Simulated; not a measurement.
## Charge trapping in glassy 44SiO2-29B2O3-14K2O-14Na2O (mol %) (211 atoms)

Does an extra electron or hole in glassy 44SiO2-29B2O3-14K2O-14Na2O (mol %) (211 atoms) stay spread out, or do the atoms trap it?

Program: an electronic-structure code. Level of theory: Kohn-Sham DFT, revPBE, PAW (set soft_2), plane waves. Results are calculated unless marked as measured.

**1. Set-up**

The cell holds 211 atoms: 26 Si, 34 B, 16 K, 16 Na and 119 O. Its edges and angles: a = 14.238 Å, b = 14.238 Å, c = 14.238 Å, α = 90.0°, β = 90.0°, γ = 90.0°. 211 atoms (26 Si, 34 B, 16 K, 16 Na, 119 O) placed at random at 2.28 g/cm³, melted at 3000 K for 20 ps at fixed volume with the Buckingham and Coulomb pair potential of Guillot and Sator (Geochim. Cosmochim. Acta 71, 1249 (2007)) with the boron terms of Wang et al. (J. Non-Cryst. Solids 498, 294 (2018)). Quenched from 1700 K to 300 K at 500 K/ps and fixed volume, held 10 ps at zero pressure.

What the set-up can't give: The quench rate of 500 K/ps is many orders above laboratory rates, so the cell is likely richer in defects and strain than a real sample. The starting topology of bonds comes from the classical model, and needn't be the one that DFT or experiment would give. Only the Γ point is sampled, in a cell whose shortest periodic width is 14 Å.

**2. Single point at the start**

The forces at the start show how far the geometry lies from a minimum of this functional.

File input.yaml:

```yaml
crystal:
  lattice:
    - [14.23788, 0.0, 0.0]
    - [0.0, 14.23788, 0.0]
    - [0.0, 0.0, 14.23788]
  atoms:
    - { symbol: Si, position: [0.70109, 0.40675, 0.4709] }
    - { symbol: Si, position: [0.03542, 0.1784, 0.03209] }
    - { symbol: Si, position: [0.30539, 0.38019, 0.90459] }
    - { symbol: Si, position: [0.08655, 0.85929, 0.15064] }
    - { symbol: Si, position: [0.83894, 0.59612, 0.97156] }
    - { symbol: Si, position: [0.69727, 0.73222, 0.06652] }
    - { symbol: Si, position: [0.79157, 0.27897, 0.75124] }
    - { symbol: Si, position: [0.18043, 0.13089, 0.77983] }
    - { symbol: Si, position: [0.98582, 0.58887, 0.1385] }
    - { symbol: Si, position: [0.60328, 0.1486, 0.77255] }
    - { symbol: Si, position: [0.78586, 0.9059, 0.17558] }
    - { symbol: Si, position: [0.69148, 0.96469, 0.85845] }
    - { symbol: Si, position: [0.60195, 0.4203, 0.95472] }
    - { symbol: Si, position: [0.9433, 0.38511, 0.64035] }
    - { symbol: Si, position: [0.12478, 0.42598, 0.20537] }
    - { symbol: Si, position: [0.51649, 0.94013, 0.45035] }
    - { symbol: Si, position: [0.59928, 0.40878, 0.16114] }
    - { symbol: Si, position: [0.86393, 0.31857, 0.36518] }
    - { symbol: Si, position: [0.93437, 0.35316, 0.03614] }
    - { symbol: Si, position: [0.34928, 0.06529, 0.47192] }
    - { symbol: Si, position: [0.90444, 0.12532, 0.87466] }
    - { symbol: Si, position: [0.57966, 0.53212, 0.33992] }
    - { symbol: Si, position: [0.42161, 0.33941, 0.67262] }
    - { symbol: Si, position: [0.86673, 0.66349, 0.31957] }
    - { symbol: Si, position: [0.52688, 0.95954, 0.08126] }
    - { symbol: Si, position: [0.96954, 0.53146, 0.45841] }
    - { symbol: B, position: [0.1336, 0.41365, 0.00183] }
    - { symbol: B, position: [0.76202, 0.84927, 0.72902] }
    - { symbol: B, position: [0.00814, 0.87, 0.9503] }
    - { symbol: B, position: [0.36995, 0.43415, 0.09008] }
    - { symbol: B, position: [0.80639, 0.01168, 0.00346] }
    - { symbol: B, position: [0.4719, 0.29446, 0.85736] }
    [... 173 atom lines left out ...]
    - { symbol: O, position: [0.5121, 0.87998, 0.00422] }
    - { symbol: O, position: [0.93329, 0.82018, 0.91191] }
    - { symbol: O, position: [0.85401, 0.1928, 0.79646] }
    - { symbol: O, position: [0.69088, 0.22317, 0.73999] }
    - { symbol: O, position: [0.05558, 0.92021, 0.88414] }
    - { symbol: O, position: [0.37752, 0.14777, 0.39664] }
kpoints:
  mp_grid: { grid: [1, 1, 1] }
hamiltonian:
  xc: revpbe
scf:
  occupations: { method: fermi_dirac, width: 0.025 }
output:
  forces: true
```

Launch:

```
> dft run input.yaml --threads 4 --pin off --max-ram 15872MiB --backend cpu --events-out ev --progress --plain --runs-dir out
```

What it wrote:

```text
[...]
Pseudopotentials: kind: paw
Pseudopotential: Si, paw, valence charge 4, recommended cutoff 420 eV (normal), Si.paw
Pseudopotential: B, paw, valence charge 3, recommended cutoff 420 eV (normal), B.paw
Pseudopotential: K, paw, valence charge 9, recommended cutoff 420 eV (normal), K.paw
Pseudopotential: Na, paw, valence charge 9, recommended cutoff 420 eV (normal), Na.paw
Pseudopotential: O, paw, valence charge 6, recommended cutoff 420 eV (normal), O.paw
[... 5 lines on functional and potentials left out ...]
Crystal: 211 atoms, lattice volume = 2886.264 Å³
Basis set: ecut = 420 eV, 56619 PW (Γ), exchange–correlation on 192×192×192 points (8 copies of the dense FFT grid, shifted against one another)
Bands: 815, of which v1, the nominal top of the filled ones, is band 604 counted from 1 (603 counted from 0)
Symmetry: 1 space group operations
Space group: P1 (ITA 1), of the structure as read, at distance tolerance 1.4e-4 Å
k-points: 1
[... 16 lines on functional and potentials left out ...]
Initial density: superposition of atomic densities (neutral atoms: chi_scale 0, normalization atom), corrected by the library's trained network
Initial wavefunctions: pseudopotential atomic-orbital guess
[...]
SCF iter   1: F=—  HF=-138242.416185 eV  |F-HF|=—  |Δ(HF+E_count)|=         —  Δρ=4.90e-3  dr2=1.12e0  ethr=1.77e-3  ⟨swp⟩=6.0  Hψ=3613  notcnv=0  defer=190
preconditioner: auto → Resta (q_TF=auto, 2.360 Å⁻¹)  ε∞=2.9  [insulator: Δε(μ)=1.371 eV  Ē_g=16.765 eV  σ=0.025 eV  W_gap=1.00  n_scr=618 (ndim 8)  ℏωp=23.4 eV  f_vac=0.171  D(μ)=0.00/eV (n_scr^D=0)  ε∞_Penn≈2.9]
SCF iter   2: F=—  HF=-138242.233334 eV  |F-HF|=—  |Δ(HF+E_count)|=   1.83e-1  Δρ=2.71e-3  dr2=2.33e-1  ethr=9.25e-5  ⟨swp⟩=2.0  Hψ=1372  notcnv=0  defer=201
SCF iter   3: F=—  HF=-138242.218311 eV  |F-HF|=—  |Δ(HF+E_count)|=   1.50e-2  Δρ=1.13e-3  dr2=8.68e-2  ethr=1.93e-5  ⟨swp⟩=3.0  Hψ=1036  notcnv=0  defer=86
automatic band count: iteration 3 solves 700 bands in place of 815: the levels show a gap, and the empty bands left out lie too high to hold charge; the band table lists the bands solved (type scf.n_extra_bands for more)
SCF iter   4: F=—  HF=-138242.218389 eV  |F-HF|=—  |Δ(HF+E_count)|=   7.83e-5  Δρ=6.53e-4  dr2=1.35e-2  ethr=7.19e-6  ⟨swp⟩=4.0  Hψ=1198  notcnv=0  defer=86
SCF iter   5: F=—  HF=-138242.218823 eV  |F-HF|=—  |Δ(HF+E_count)|=   4.34e-4  Δρ=2.48e-4  dr2=2.20e-3  ethr=1.11e-6  ⟨swp⟩=3.0  Hψ=1241  notcnv=0  defer=91
[...]
SCF iter  11: F=—  HF=-138242.224820 eV  |F-HF|=—  |Δ(HF+E_count)|=   1.14e-6  Δρ=2.33e-6  dr2=1.60e-7  ethr=4.60e-11  ⟨swp⟩=3.0  Hψ=1223  notcnv=0  defer=91
SCF iter  12: F=-138242.224820 eV  HF=-138242.224820 eV  |F-HF|=2.48e-8  |Δ(HF+E_count)|=   1.43e-7  Δρ=1.07e-6  dr2=3.37e-8  ethr=8.28e-12  ⟨swp⟩=5.0  Hψ=2164  notcnv=0
SCF 1 converged in 12 iterations: F = -138242.224820 eV  dr2 = 3.37e-8
[...]
SCF converged after 12 iterations
Free energy (F): -138242.224820 eV
Harris-Foulkes:  -138242.224820 eV  (|F-HF|=2.48e-8)
Internal energy: -138242.224801 eV  (E = F + TS)
E sigma→0 (E₀):  -138242.224810 eV
Entropy (-TS):   -0.000019 eV (-0.000 meV/atom)
Fermi energy:    5.321379 eV
--- Per-component energies (eV) ---
[...]
Σ components = -138242.224820   (vs F -138242.224820, Δ=0.00e0)
--- Forces (eV/Å), atoms counted from 1 ---
  atom   1  Si    -1.17318467     1.82217600     0.46932770
  atom   2  Si     1.24273177    -2.10878667     0.51328896
  atom   3  Si     0.26752632    -0.03534314     0.66009595
  atom   4  Si    -0.93145474     0.84227918    -2.06816907
[...]
atom 211  O      0.40152571    -0.08132940    -0.98967013
  max |Σ_I F_I| component: 7.84e-5 eV/Å
```

Wall time 92 s (4 threads of Arm Neoverse V1, shared host); peak memory 5.3 GiB.

The r.m.s. force at the start is 1.0 eV/Å.

**3. Relaxation**

With the cell held, the atoms are moved downhill towards a nearby minimum.

File input.yaml:

```yaml
crystal:
  lattice:
    - [14.23788, 0.0, 0.0]
    - [0.0, 14.23788, 0.0]
    - [0.0, 0.0, 14.23788]
  atoms:
    [... the 211 atom lines of step 2 ...]
kpoints:
  mp_grid: { grid: [1, 1, 1] }
hamiltonian:
  xc: revpbe
scf:
  occupations: { method: fermi_dirac, width: 0.025 }
output:
  forces: true
relax:
  f_tol: 0.05
  max_steps: 120
```

What it wrote:

```text
[...]
Pseudopotentials: kind: paw
Pseudopotential: Si, paw, valence charge 4, recommended cutoff 420 eV (normal), Si.paw
Pseudopotential: B, paw, valence charge 3, recommended cutoff 420 eV (normal), B.paw
Pseudopotential: K, paw, valence charge 9, recommended cutoff 420 eV (normal), K.paw
Pseudopotential: Na, paw, valence charge 9, recommended cutoff 420 eV (normal), Na.paw
Pseudopotential: O, paw, valence charge 6, recommended cutoff 420 eV (normal), O.paw
[... 5 lines on functional and potentials left out ...]
Crystal: 211 atoms, lattice volume = 2886.264 Å³
Basis set: ecut = 420 eV, 56619 PW (Γ), exchange–correlation on 192×192×192 points (8 copies of the dense FFT grid, shifted against one another)
Bands: 815, of which v1, the nominal top of the filled ones, is band 604 counted from 1 (603 counted from 0)
Symmetry: 1 space group operations
Space group: P1 (ITA 1), of the structure as read, at distance tolerance 1.4e-4 Å
k-points: 1
[... 16 lines on functional and potentials left out ...]
Initial density: superposition of atomic densities (neutral atoms: chi_scale 0, normalization atom), corrected by the library's trained network
Initial wavefunctions: pseudopotential atomic-orbital guess
[...]
SCF iter   1: F=—  HF=-138242.416185 eV  |F-HF|=—  |Δ(HF+E_count)|=         —  Δρ=4.90e-3  dr2=1.12e0  ethr=1.77e-3  ⟨swp⟩=6.0  Hψ=3613  notcnv=0  defer=190
preconditioner: auto → Resta (q_TF=auto, 2.360 Å⁻¹)  ε∞=2.9  [insulator: Δε(μ)=1.371 eV  Ē_g=16.765 eV  σ=0.025 eV  W_gap=1.00  n_scr=618 (ndim 8)  ℏωp=23.4 eV  f_vac=0.171  D(μ)=0.00/eV (n_scr^D=0)  ε∞_Penn≈2.9]
[...]
SCF iter   7: F=—  HF=-138242.224737 eV  |F-HF|=—  |Δ(HF+E_count)|=   2.06e-4  Δρ=6.06e-5  dr2=1.19e-4  ethr=3.98e-8  ⟨swp⟩=3.0  Hψ=1176  notcnv=0  defer=206
SCF iter   8: F=-138242.224812 eV  HF=-138242.224794 eV  |F-HF|=1.82e-5  |Δ(HF+E_count)|=   5.61e-5  Δρ=1.83e-5  dr2=1.27e-5  ethr=5.17e-9  ⟨swp⟩=2.0  Hψ=2598  notcnv=0
SCF 1 converged in 8 iterations: F = -138242.224812 eV  dr2 = 1.27e-5
[...]
relax step   1: F+E_penalty+E_count = -138242.22481175 eV  Δ(F+E_penalty+E_count) = +0.000e0 eV  max|allowed force component| = 3.092e0 eV/Å  Δτ_max = 0.0000 Å  (8 SCF iters, dr2 threshold 6.25e-5 eV, accepted)
[... from here on, the SCF cycles and remarks between the steps are left out, and one step in 5 is shown ...]
relax step   2: F+E_penalty+E_count = -138251.46434084 eV  Δ(F+E_penalty+E_count) = -9.240e0 eV  max|allowed force component| = 1.870e0 eV/Å  Δτ_max = 0.1914 Å  (8 SCF iters, dr2 threshold 1.00e-4 eV, accepted)
relax step   5: F+E_penalty+E_count = -138260.55012194 eV  Δ(F+E_penalty+E_count) = -1.345e0 eV  max|allowed force component| = 1.058e0 eV/Å  Δτ_max = 0.1960 Å  (7 SCF iters, dr2 threshold 1.00e-4 eV, accepted)
relax step  10: F+E_penalty+E_count = -138263.66715293 eV  Δ(F+E_penalty+E_count) = -2.349e-1 eV  max|allowed force component| = 3.301e-1 eV/Å  Δτ_max = 0.2000 Å  (7 SCF iters, dr2 threshold 8.12e-5 eV, accepted)
relax step  15: F+E_penalty+E_count = -138264.77943499 eV  Δ(F+E_penalty+E_count) = -1.329e-1 eV  max|allowed force component| = 3.604e-1 eV/Å  Δτ_max = 0.1942 Å  (7 SCF iters, dr2 threshold 3.49e-5 eV, accepted)
relax step  20: F+E_penalty+E_count = -138265.18985856 eV  Δ(F+E_penalty+E_count) = -6.465e-2 eV  max|allowed force component| = 1.242e-1 eV/Å  Δτ_max = 0.1952 Å  (7 SCF iters, dr2 threshold 4.72e-6 eV, accepted)
relax step  25: F+E_penalty+E_count = -138265.51142277 eV  Δ(F+E_penalty+E_count) = -3.586e-2 eV  max|allowed force component| = 3.912e-1 eV/Å  Δτ_max = 0.1928 Å  (7 SCF iters, dr2 threshold 6.00e-5 eV, accepted)
relax step  30: F+E_penalty+E_count = -138265.73931273 eV  Δ(F+E_penalty+E_count) = -3.252e-2 eV  max|allowed force component| = 2.531e-1 eV/Å  Δτ_max = 0.1948 Å  (7 SCF iters, dr2 threshold 2.56e-5 eV, accepted)
relax step  35: F+E_penalty+E_count = -138265.86826003 eV  Δ(F+E_penalty+E_count) = -3.492e-2 eV  max|allowed force component| = 2.032e-1 eV/Å  Δτ_max = 0.2000 Å  (7 SCF iters, dr2 threshold 8.19e-6 eV, accepted)
relax step  38: F+E_penalty+E_count = -138265.92922006 eV  Δ(F+E_penalty+E_count) = -1.334e-2 eV  max|allowed force component| = 1.129e-1 eV/Å  Δτ_max = 0.0262 Å  (6 SCF iters, dr2 threshold 1.13e-5 eV, accepted)
[...]
```

Run time: 45 min. Hardware: 4 threads; peak memory 5.3 GiB.

The relaxation was stopped at its limit after 38 steps, 23.7 eV below its start, with a largest force component of 0.11 eV/Å.

(Continued in part 2 of 3.)

[Logs are printed without paths, hosts, clocks, repeated set-up lines and the standing remarks that a program may print on its own settings, such as how far it seeks lower states.]

[Hosts, paths, dates, database ids (printed as entryN), source tags and the programs' standing remarks are cut or masked in the printed files.]
